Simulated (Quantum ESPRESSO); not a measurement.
# Angle-resolved view of monolayer T-TaS2, part 9 of 13

Aim: the bands that angle-resolved photoemission would see on monolayer T-TaS2, and the vacuum level. The plain 1×1 cell leaves out the charge-density wave that the real sheet forms.

Quantum ESPRESSO 7.5; DFT, PBE, plane waves, ultrasoft GBRV pseudopotentials, scalar-relativistic (the session's first sound run).

So far, work function, upper face (eV): step 7 (planar potential and vacuum level) 5.01; step 10 (with spin–orbit coupling: planar potential) 5.01.

### 11. With spin–orbit coupling

Level of this step: DFT, PBE, plane waves, norm-conserving PseudoDojo pseudopotentials, with spin-orbit coupling (Quantum ESPRESSO).

The bands are solved at chosen points on the fixed potential.

The input, bands.in:

```
&control
  calculation = 'bands'
  prefix = 'pes'
  outdir = './tmp'
  pseudo_dir = './pp'
  verbosity = 'high'
/
&system
  ibrav = 0
  nat = 3
  ntyp = 2
  ecutwfc = 58.0
  ecutrho = 232.0
  occupations = 'smearing'
  nbnd = 42
  smearing = 'fd'
  degauss = 0.00147
  starting_magnetization(2) = -0.046
  noncolin = .true.
  lspinorb = .true.
/
&electrons
  conv_thr = 1.8e-08
  mixing_beta = 0.3
  electron_maxstep = 120
  mixing_mode = 'local-TF'
  diago_full_acc = .true.
/
ATOMIC_SPECIES
S 32.0600 S.upf
Ta 180.9479 Ta.upf
CELL_PARAMETERS angstrom
 3.350000240 0.000000000 0.000000000
 -1.675000120 2.901183960 0.000000000
 0.000000000 0.000000000 17.930001930
ATOMIC_POSITIONS crystal
S 0.333333330 0.666666670 0.585496010
Ta 0.000000000 0.000000000 0.500000000
S 0.666666670 0.333333330 0.414503990
K_POINTS crystal
61
 0.33333333 0.33333333 0.00000000 1
 0.31666667 0.31666667 0.00000000 1
 0.30000000 0.30000000 0.00000000 1
 0.28333333 0.28333333 0.00000000 1
 0.26666667 0.26666667 0.00000000 1
 0.25000000 0.25000000 0.00000000 1
 ! [... 53 more points ...]
 0.34166667 0.31666667 0.00000000 1
 0.33333333 0.33333333 0.00000000 1
```

Command:

```sh
> OMP_NUM_THREADS=1 mpirun -n 4 pw.x -nk 4 -in bands.in > bands.out
```

The log of the run:

```text
[banner, memory and clock lines left out]
Program PWSCF v.7.5 starts

          URL

     Atomic positions and unit cell read from directory:
     ./tmp/pes.save/

     Fixed quantization axis for GGA:    -0.000000   -0.000000   -1.000000
     Message from routine setup:
     using ibrav=0 with symmetry is DISCOURAGED, use correct ibrav instead

     G-vector sticks info

     bravais-lattice index     =            0
     lattice parameter (alat)  =       6.3306  a.u.
     unit-cell volume          =    1175.9722 (a.u.)^3
     number of atoms/cell      =            3
     number of atomic types    =            2
     number of electrons       =        25.00
     number of Kohn-Sham states=           42
     kinetic-energy cutoff     =      58.0000  Ry
     charge density cutoff     =     232.0000  Ry
     Exchange-correlation= PBE
                           (   1   4   3   4   0   0   0)
     Noncollinear calculation with spin-orbit

     celldm(1)=   6.330583  celldm(2)=   0.000000  celldm(3)=   0.000000
     celldm(4)=   0.000000  celldm(5)=   0.000000  celldm(6)=   0.000000

     crystal axes: (cart. coord. in units of alat)
               a(1) = (   1.000000   0.000000   0.000000 )
               a(2) = (  -0.500000   0.866025   0.000000 )
               a(3) = (   0.000000   0.000000   5.352239 )

     reciprocal axes: (cart. coord. in units 2 pi/alat)
               b(1) = (  1.000000  0.577351 -0.000000 )
               b(2) = (  0.000000  1.154701  0.000000 )
               b(3) = (  0.000000 -0.000000  0.186838 )

     PseudoPot. # 1 for S  read from file:
     ./pp/S.upf
     Pseudo is Norm-conserving + core correction, Zval =  6.0
     Generated using ONCVPSP code by D. R. Hamann
     Using radial grid of 1146 points, 10 beta functions with:
                l(1) =   0
                l(2) =   0
                l(3) =   1
                l(4) =   1
                l(5) =   1
                l(6) =   1
                l(7) =   2
                l(8) =   2
                l(9) =   2
               l(10) =   2

     PseudoPot. # 2 for Ta read from file:
     ./pp/Ta.upf
     Pseudo is Norm-conserving + core correction, Zval = 13.0
     Generated using ONCVPSP code by D. R. Hamann
     Using radial grid of 1484 points, 14 beta functions with:
                l(1) =   0
                l(2) =   0
                l(3) =   1
                l(4) =   1
                l(5) =   1
                l(6) =   1
                l(7) =   2
                l(8) =   2
                l(9) =   2
               l(10) =   2
               l(11) =   3
               l(12) =   3
               l(13) =   3
               l(14) =   3

     atomic species   valence    mass     pseudopotential
     S                 6.00    32.06000     S ( 1.00)
     Ta               13.00   180.94790     Ta( 1.00)

     12 Sym. Ops., with inversion, found

                                    s                        frac. trans.

      isym =  1     identity

 Time Reversal            0
 cryst.   s( 1) = (     1          0          0      )
                  (     0          1          0      )
                  (     0          0          1      )

 cart.    s( 1) = (  1.0000000  0.0000000  0.0000000 )
                  (  0.0000000  1.0000000  0.0000000 )
                  (  0.0000000  0.0000000  1.0000000 )

      isym =  2     180 deg rotation - cart. axis [1,0,0]

 Time Reversal            1
 cryst.   s( 2) = (     1          0          0      )
                  (    -1         -1          0      )
                  (     0          0         -1      )

 cart.    s( 2) = (  1.0000000  0.0000000  0.0000000 )
                  (  0.0000000 -1.0000000  0.0000000 )
                  (  0.0000000  0.0000000 -1.0000000 )

      isym =  3     120 deg rotation - cryst. axis [0,0,1]

 Time Reversal            0
 cryst.   s( 3) = (     0          1          0      )
                  (    -1         -1          0      )
                  (     0          0          1      )

 cart.    s( 3) = ( -0.5000000 -0.8660258  0.0000000 )
                  (  0.8660250 -0.5000000  0.0000000 )
                  (  0.0000000  0.0000000  1.0000000 )

      isym =  4     120 deg rotation - cryst. axis [0,0,-1]

 Time Reversal            0
 cryst.   s( 4) = (    -1         -1          0      )
                  (     1          0          0      )
                  (     0          0          1      )

 cart.    s( 4) = ( -0.5000000  0.8660258  0.0000000 )
                  ( -0.8660250 -0.5000000  0.0000000 )
                  (  0.0000000  0.0000000  1.0000000 )

      isym =  5     180 deg rotation - cryst. axis [0,1,0]

 Time Reversal            1
 cryst.   s( 5) = (    -1         -1          0      )
[...]
cart.    s( 5) = ( -0.5000000 -0.8660258  0.0000000 )
[...]
isym =  6     180 deg rotation - cryst. axis [1,1,0]

 Time Reversal            1
 cryst.   s( 6) = (     0          1          0      )
[...]
cart.    s( 6) = ( -0.5000000  0.8660258  0.0000000 )
[...]
isym =  7     inversion

 Time Reversal            0
 cryst.   s( 7) = (    -1          0          0      )
[...]
cart.    s( 7) = ( -1.0000000  0.0000000  0.0000000 )
[...]
isym =  8     inv. 180 deg rotation - cart. axis [1,0,0]

 Time Reversal            1
 cryst.   s( 8) = (    -1          0          0      )
[...]
cart.    s( 8) = ( -1.0000000  0.0000000  0.0000000 )
[...]
isym =  9     inv. 120 deg rotation - cryst. axis [0,0,1]

 Time Reversal            0
 cryst.   s( 9) = (     0         -1          0      )
[...]
cart.    s( 9) = (  0.5000000  0.8660258  0.0000000 )
[...]
isym = 10     inv. 120 deg rotation - cryst. axis [0,0,-1]

 Time Reversal            0
 cryst.   s(10) = (     1          1          0      )
[...]
cart.    s(10) = (  0.5000000 -0.8660258  0.0000000 )
[...]
isym = 11     inv. 180 deg rotation - cryst. axis [0,1,0]

 Time Reversal            1
 cryst.   s(11) = (     1          1          0      )
                  (     0         -1          0      )
                  (     0          0          1      )

 cart.    s(11) = (  0.5000000  0.8660258  0.0000000 )
                  (  0.8660250 -0.5000000  0.0000000 )
                  (  0.0000000  0.0000000  1.0000000 )

      isym = 12     inv. 180 deg rotation - cryst. axis [1,1,0]

 Time Reversal            1
 cryst.   s(12) = (     0         -1          0      )
                  (    -1          0          0      )
[...]
k(    6) = (   0.2500000   0.4330129   0.0000000), wk =   0.0163934
        k(    7) = (   0.2333333   0.4041454   0.0000000), wk =   0.0163934
        k(    8) = (   0.2166667   0.3752779   0.0000000), wk =   0.0163934
        k(    9) = (   0.2000000   0.3464103   0.0000000), wk =   0.0163934
        k(   10) = (   0.1833333   0.3175428   0.0000000), wk =   0.0163934
        k(   11) = (   0.1666667   0.2886753   0.0000000), wk =   0.0163934
        k(   12) = (   0.1500000   0.2598077   0.0000000), wk =   0.0163934
        k(   13) = (   0.1333333   0.2309402   0.0000000), wk =   0.0163934
        k(   14) = (   0.1166667   0.2020727   0.0000000), wk =   0.0163934
        k(   15) = (   0.1000000   0.1732052   0.0000000), wk =   0.0163934
        k(   16) = (   0.0833333   0.1443376   0.0000000), wk =   0.0163934
[...]
cryst. coord.
[...]
k(   54) = (   0.3916667   0.2166667   0.0000000), wk =   0.0163934
        k(   55) = (   0.3833333   0.2333333   0.0000000), wk =   0.0163934
        k(   56) = (   0.3750000   0.2500000   0.0000000), wk =   0.0163934
        k(   57) = (   0.3666667   0.2666667   0.0000000), wk =   0.0163934
        k(   58) = (   0.3583333   0.2833333   0.0000000), wk =   0.0163934
        k(   59) = (   0.3500000   0.3000000   0.0000000), wk =   0.0163934
        k(   60) = (   0.3416667   0.3166667   0.0000000), wk =   0.0163934
        k(   61) = (   0.3333333   0.3333333   0.0000000), wk =   0.0163934

     Dense  grid:    70365 G-vectors     FFT dimensions: (  32,  32, 180)

     Dynamical RAM for                 wfc:      11.24 MB

     Dynamical RAM for     wfc (w. buffer):      11.24 MB

     Dynamical RAM for           str. fact:       2.15 MB

     Dynamical RAM for           local pot:       0.00 MB

     Dynamical RAM for          nlocal pot:      17.40 MB

     Dynamical RAM for                qrad:      17.13 MB

     Dynamical RAM for          rho,v,vnew:      29.76 MB

     Dynamical RAM for           G-vectors:       4.56 MB

     Dynamical RAM for          h,s,v(r/c):       0.32 MB

     Dynamical RAM for          <psi|beta>:       0.17 MB

     Dynamical RAM for                 psi:      22.49 MB

     Dynamical RAM for                hpsi:      22.49 MB

     Dynamical RAM for      wfcinit/wfcrot:      16.91 MB

     Generating pointlists ...
     new r_m :   0.3039 (alat units)  1.9238 (a.u.) for type    1
     new r_m :   0.3039 (alat units)  1.9238 (a.u.) for type    2

     The potential is recalculated from file :
     ./tmp/pes.save/charge-density

     Starting wfcs are   36 randomized atomic wfcs +    6 random wfcs

     Band Structure Calculation
     Davidson diagonalization with overlap

     Computing kpt #:     1  of    16 on this pool

     Computing kpt #:     2  of    16 on this pool

     Computing kpt #:     3  of    16 on this pool

     Computing kpt #:     4  of    16 on this pool

     Computing kpt #:     5  of    16 on this pool

     Computing kpt #:     6  of    16 on this pool

     Computing kpt #:     7  of    16 on this pool

     Computing kpt #:     8  of    16 on this pool

     Computing kpt #:     9  of    16 on this pool

     Computing kpt #:    10  of    16 on this pool

     Computing kpt #:    11  of    16 on this pool

     Computing kpt #:    12  of    16 on this pool

     Computing kpt #:    13  of    16 on this pool

     Computing kpt #:    14  of    16 on this pool

     Computing kpt #:    15  of    16 on this pool

     Computing kpt #:    16  of    16 on this pool

     ethr =  7.20E-11,  avg # of iterations = 56.4

     End of band structure calculation

          k = 0.3333 0.5774 0.0000 (  8718 PWs)   bands (ev):

   -68.5549 -68.5548 -41.4858 -41.4844 -32.9320 -32.9311 -32.7587 -32.7570
   -12.7584 -12.7583 -12.6575 -12.6570  -5.3683  -5.3673  -5.2899  -5.2892
    -5.1061  -5.1055  -3.5984  -3.5981  -3.5232  -3.5219  -3.3294  -3.3288
     1.4870   1.4882   1.6237   1.6251   1.9252   1.9263   4.5197   4.5199
     4.5634   4.5641   6.4777   6.4779   8.2323   8.2328   8.5101   8.5104
     8.6569   8.6574

          k = 0.3167 0.5485 0.0000 (  8724 PWs)   bands (ev):

   -68.5550 -68.5548 -41.4856 -41.4841 -32.9317 -32.9308 -32.7579 -32.7563
   -12.7734 -12.7732 -12.6540 -12.6535  -5.5102  -5.5087  -5.2262  -5.2254
    -4.9927  -4.9924  -3.6515  -3.6508  -3.5226  -3.5217  -3.2774  -3.2768
     1.3776   1.3786   1.6026   1.6034   2.0718   2.0733   4.2895   4.2897
     4.7990   4.7994   6.4866   6.4867   8.0594   8.0599   8.3541   8.3545
     8.8983   8.8988

          k = 0.3000 0.5196 0.0000 (  8726 PWs)   bands (ev):

   -68.5551 -68.5550 -41.4848 -41.4834 -32.9303 -32.9293 -32.7557 -32.7541
   -12.8045 -12.8043 -12.6603 -12.6598  -5.6469  -5.6453  -5.2037  -5.2034
    -4.7733  -4.7724  -3.7438  -3.7429  -3.5349  -3.5341  -3.1724  -3.1720
     1.2425   1.2434   1.5004   1.5012   2.3486   2.3503   4.0478   4.0480
     5.0585   5.0588   6.5092   6.5094   7.7920   7.7924   8.0906   8.0912
     9.1625   9.1630

          k = 0.2833 0.4907 0.0000 (  8766 PWs)   bands (ev):

   -68.5554 -68.5553 -41.4835 -41.4821 -32.9272 -32.9263 -32.7526 -32.7510
[...]
8.8465   8.8466

          k = 0.2667 0.4619 0.0000 (  8768 PWs)   bands (ev):

[...]
8.4559   8.4559

          k = 0.2500 0.4330 0.0000 (  8750 PWs)   bands (ev):

[...]
8.1197   8.1198

          k = 0.2333 0.4041 0.0000 (  8766 PWs)   bands (ev):

[...]
7.8835   7.8838

          k = 0.2167 0.3753 0.0000 (  8754 PWs)   bands (ev):

[...]
7.7819   7.7823

          k = 0.2000 0.3464 0.0000 (  8776 PWs)   bands (ev):

[...]
7.6834   7.6837

          k = 0.1833 0.3175 0.0000 (  8772 PWs)   bands (ev):

[...]
7.4666   7.4667

          k = 0.1667 0.2887 0.0000 (  8780 PWs)   bands (ev):

[...]
7.2954   7.2955

          k = 0.1500 0.2598 0.0000 (  8781 PWs)   bands (ev):

[...]
7.3994   7.3996

          k = 0.1333 0.2309 0.0000 (  8797 PWs)   bands (ev):

[...]
7.4979   7.4980

          k = 0.1167 0.2021 0.0000 (  8799 PWs)   bands (ev):

[...]
7.5271   7.5272

          k = 0.1000 0.1732 0.0000 (  8783 PWs)   bands (ev):

[...]
7.2198   7.2200

          k = 0.0833 0.1443 0.0000 (  8807 PWs)   bands (ev):

[...]
6.8457   6.8459

[...]
k = 0.3917 0.4763 0.0000 (  8772 PWs)   bands (ev):

[...]
8.9056   8.9060

          k = 0.3833 0.4907 0.0000 (  8768 PWs)   bands (ev):

[...]
8.9597   8.9601

          k = 0.3750 0.5052 0.0000 (  8762 PWs)   bands (ev):

[...]
8.9774   8.9778

          k = 0.3667 0.5196 0.0000 (  8746 PWs)   bands (ev):

[...]
8.9512   8.9516

          k = 0.3583 0.5340 0.0000 (  8732 PWs)   bands (ev):

[...]
8.8867   8.8870

          k = 0.3500 0.5485 0.0000 (  8728 PWs)   bands (ev):

[...]
8.8002   8.8005

          k = 0.3417 0.5629 0.0000 (  8698 PWs)   bands (ev):

[...]
-5.0744  -5.0739  -3.6090  -3.6085  -3.5301  -3.5289  -3.3121  -3.3115
     1.4258   1.4270   1.6609   1.6620   1.9534   1.9546   4.4194   4.4198
     4.6646   4.6651   6.4804   6.4806   8.1537   8.1541   8.5106   8.5110
     8.7115   8.7119

          k = 0.3333 0.5774 0.0000 (  8718 PWs)   bands (ev):

   -68.5549 -68.5548 -41.4858 -41.4844 -32.9320 -32.9311 -32.7587 -32.7570
   -12.7584 -12.7583 -12.6575 -12.6570  -5.3683  -5.3673  -5.2899  -5.2892
    -5.1061  -5.1055  -3.5984  -3.5981  -3.5232  -3.5219  -3.3294  -3.3288
     1.4870   1.4882   1.6237   1.6251   1.9252   1.9263   4.5197   4.5199
     4.5634   4.5641   6.4777   6.4779   8.2323   8.2328   8.5101   8.5104
     8.6569   8.6574

     XML data file, pseudopotentials, collected wavefunctions

                                        0.00s GPU  (     972 calls)
```

The job ended after 5.3 min (4 MPI ranks of Intel Xeon Platinum 8259CL at 2.50GHz (Skylake/Cascade Lake), shared host).

Electronic bands along the path, in eV, zero at the Fermi level; # counts the bands kept:

| point | #7 | #8 | #9 | #10 | #11 | #12 | #13 | #14 |
| --- | --- | --- | --- | --- | --- | --- | --- | --- |
| K | -3.65 | -3.65 | -3.46 | -3.46 | 1.35 | 1.36 | 1.49 | 1.49 |
| halfway | -3.20 | -3.20 | -2.11 | -2.11 | 0.27 | 0.28 | 0.75 | 0.76 |
| Γ | -0.84 | -0.84 | -0.71 | -0.71 | 0.01 | 0.01 | 0.11 | 0.11 |
| halfway | -2.23 | -2.23 | -1.99 | -1.99 | -0.55 | -0.55 | 1.51 | 1.51 |
| M | -2.91 | -2.90 | -1.98 | -1.98 | -1.15 | -1.15 | 2.46 | 2.46 |
| halfway | -3.56 | -3.56 | -2.95 | -2.95 | 0.05 | 0.05 | 2.17 | 2.17 |
| K | -3.65 | -3.65 | -3.46 | -3.46 | 1.35 | 1.36 | 1.49 | 1.49 |

Of the bands kept, 2 cross the Fermi level on this path (spinor bands, one electron each).

(Continued in part 10 of 13.)

[Logs are printed without paths, hosts, clocks, repeated set-up lines and the standing remarks that a program may print on its own settings, such as how far it seeks lower states.]

[Hosts, paths, dates, database ids (printed as entryN), source tags and the programs' standing remarks are cut or masked in the printed files.]

[Maps of the electrostatic potential energy from the unnamed code leave out the sawtooth potential of an applied field or a dipole correction, so their vacuum need not be flat; work functions include it.]
